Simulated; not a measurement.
# Magnetic state of EuZn2As2 from several starts

Does EuZn2As2 prefer parallel or opposed moments?

Calculated with an electronic-structure code; PBE with U = 6 eV on Eu f; plane-wave spin-polarised DFT, collinear, default PAW files, self-consistent single point.

**What experiment says.**

“Canted antiferromagnetic order in EuZn2As2 single crystals” (2022, pmc:9427830) reports for EuZn2As2, trigonal, by VSM magnetization (single crystal from Sn flux, 2 K): moment (saturation moment per Eu) 7 μB [field-saturated moment, given as a rounded value matching the Eu2+ expectation].

Report form: the programs' logs are mostly left out.

In doubt: couplings from runs with rigid moments are approximate, which bears on exchange couplings and what follows from them.

### Step 1. The starting structure

Symmetry: P-3m1, No. 164, trigonal system. The conventional cell has a = 4.207 Å, b = 4.207 Å, c = 7.088 Å, α = 90.00°, β = 90.00°, γ = 120.00°. Nearest to Eu lie 6 As at 3.08 Å. Nearest to Zn lie 4 As at 2.53 to 2.59 Å. As has 4 Zn at 2.53 to 2.59 Å and 3 Eu at 3.08 Å nearest. Farther neighbours are not listed.

### Step 2. Run 1 (ferro +)

A self-consistent run from these starting moments shows which magnetic state they lead to.

All moments start parallel, the simplest order.

Contents of input.yaml:

```yaml
crystal:
  lattice:
    - [4.2070070711, 0.0, 0.0]
    - [-2.1035035355, 3.6433749974, 0.0]
    - [0.0, 0.0, 7.0875974526]
  atoms:
    - { symbol: Eu, position: [0.0, 0.0, 0.0], spin: 7.0 }
    - { symbol: Zn, position: [0.66666667, 0.33333333, 0.36750673] }
    - { symbol: Zn, position: [0.33333333, 0.66666667, 0.63249327] }
    - { symbol: As, position: [0.66666667, 0.33333333, 0.73305313] }
    - { symbol: As, position: [0.33333333, 0.66666667, 0.26694687] }
magnetization:
  spin_polarized: true
kpoints:
  mp_grid: { grid: [10, 10, 6] }
hamiltonian:
  xc: pbe
  hubbard: { sites: [{ species: Eu, l: f, u_eff: 6.0 }] }
scf:
  occupations: { method: fermi_dirac, width: 0.15 }
  lower_state_search: "off"
checkpoint:
  write: ground.run
  compress: false
  write_wavefunctions: false
  write_every: 100000
```

Launch:

```
> dft run input.yaml --threads 4 --pin off --max-ram 8192MiB --backend cpu --events-out ev --progress --plain --runs-dir out
```

Run time: 28 s. Hardware: 4 threads of Arm Neoverse V2, shared host; peak memory 0.94 GiB; 1.7 min of CPU time.

Site moment by atom:

```
atom  site moment (μB)
 Eu1              6.89
 Zn2             -0.01
 Zn3             -0.01
 As4             -0.03
 As5             -0.03
```

The run ends ferromagnetic, with moments up to 6.89 μB.

### Step 3. Run 2 (antiferro q=(0,1/2,0) +−)

Wavevectors q are in fractions of the reciprocal vectors of the first cell as typed.

Opposed moments come next; the k mesh has the same density, so that energies compare.

This order needs a doubled cell of 10 atoms.

input.yaml, the sections that differ from step 2:

```yaml
crystal:
  lattice:
    - [4.2070070711, 0.0, 0.0]
    - [-4.207007071, 7.2867499948, 0.0]
    - [0.0, 0.0, 7.0875974526]
  atoms:
    - { symbol: Eu, position: [0.0, 0.0, 0.0], spin: 7.0 }
    - { symbol: Eu, position: [0.0, 0.5, 0.0], spin: -7.0 }
    - { symbol: Zn, position: [0.66666667, 0.166666665, 0.36750673] }
    - { symbol: Zn, position: [0.66666667, 0.666666665, 0.36750673] }
    - { symbol: Zn, position: [0.33333333, 0.333333335, 0.63249327] }
    - { symbol: Zn, position: [0.33333333, 0.833333335, 0.63249327] }
    - { symbol: As, position: [0.66666667, 0.166666665, 0.73305313] }
    - { symbol: As, position: [0.66666667, 0.666666665, 0.73305313] }
    - { symbol: As, position: [0.33333333, 0.333333335, 0.26694687] }
    - { symbol: As, position: [0.33333333, 0.833333335, 0.26694687] }
kpoints:
  mp_grid: { grid: [10, 5, 6] }
# magnetization, hamiltonian, scf, checkpoint: as in step 2
```

Elapsed: 70 s, on 4 threads; peak memory 3 GiB.

Site moment by atom:

```
atom  site moment (μB)
 Eu1              6.89
 Eu2             -6.89
 Zn3              0.00
 Zn4              0.00
 Zn5              0.00
 Zn6              0.00
 As7              0.00
 As8              0.00
 As9              0.00
As10              0.00
```

The run ends antiferromagnetic, with moments up to 6.89 μB, 0.776 meV an atom above the first run in free energy.

### Step 4. Energies of the orders

Lowest of the starts tried; no proof of the ground state. Ranking, by row:

```
             typed order        final state  order kept  energy over the lowest (meV an atom)  energy (meV a magnetic atom)  largest moment (μB)  net moment (μB a cell)  atoms
                 ferro +      ferromagnetic         yes                                     0                             0                6.886                   6.997      5
antiferro q=(0,1/2,0) +-  antiferromagnetic         yes                                 0.776                         3.881                6.886                       0     10
```

### Step 5. Outcome

```json
{"lowest state found": "ferromagnetic (typed ferro +)", "largest site moment in that state": "6.89 μB", "net moment a cell in that state": "7 μB", "next state": "antiferromagnetic, 3.88 meV a magnetic atom higher"}
```

**Reading.** Of the runs that finished, the ferromagnetic state from the start «ferro +» lies lowest, with moments up to 6.89 μB, 3.9 meV a magnetic atom below the next, an antiferromagnetic state. The moments on Eu change by no more than 1 % between the orders, so they keep their size. A coupling run on the lowest state with moments reads a negative rotation (-0.43 meV a cell at q = (0.00, 0.00, -0.50) of its cell, a point of a coarse mesh), so another order, collinear or not, may lie lower; for orders in the ranking the self-consistent energies outweigh this reading.

Caveats: Only free energies at a smearing of 0.15 eV are compared; with states at the Fermi level the differences shift at zero width. Only 2 distinct collinear end states were compared; further patterns, canted and longer-period orders are not in the ranking. Computed site moments are spin alone, and a bulk measurement is set against the net moment of the parallel state; measured ones hold the orbital part as well. The cell is a computed entry of a database, at its computed volume; whether it is the phase that this substance takes at low temperature was not checked, so the results belong to this structure alone. The program's own search for lower states was off in the run that this rests on. The 4f shell is half filled, so it carries no orbital moment to first order.

Comparison with the measured values:

| quantity | measured | PBE with U = 6 eV on Eu f |
| --- | --- | --- |
| moment (net of the parallel state, a Eu) (μB) | 7 | 7.00 (-0.0 %) |

Measured values from pmc:9427830 (2022).

How well it matches: The moment matches within 0.05 %. No cell relaxation is part of this session.

[Logs and program files are shortened in this print: banners, set-up blocks, solver, clock and traceback lines can be left out without a mark of their own.]

[Logs are printed without paths, hosts, clocks, repeated set-up lines and the standing remarks that a program may print on its own settings, such as how far it seeks lower states.]

[Hosts, paths, dates, database ids (printed as entryN), source tags and the programs' standing remarks are cut or masked in the printed files.]

[Where a cell is said to come from a database of computed structures, the database is the Materials Project.]
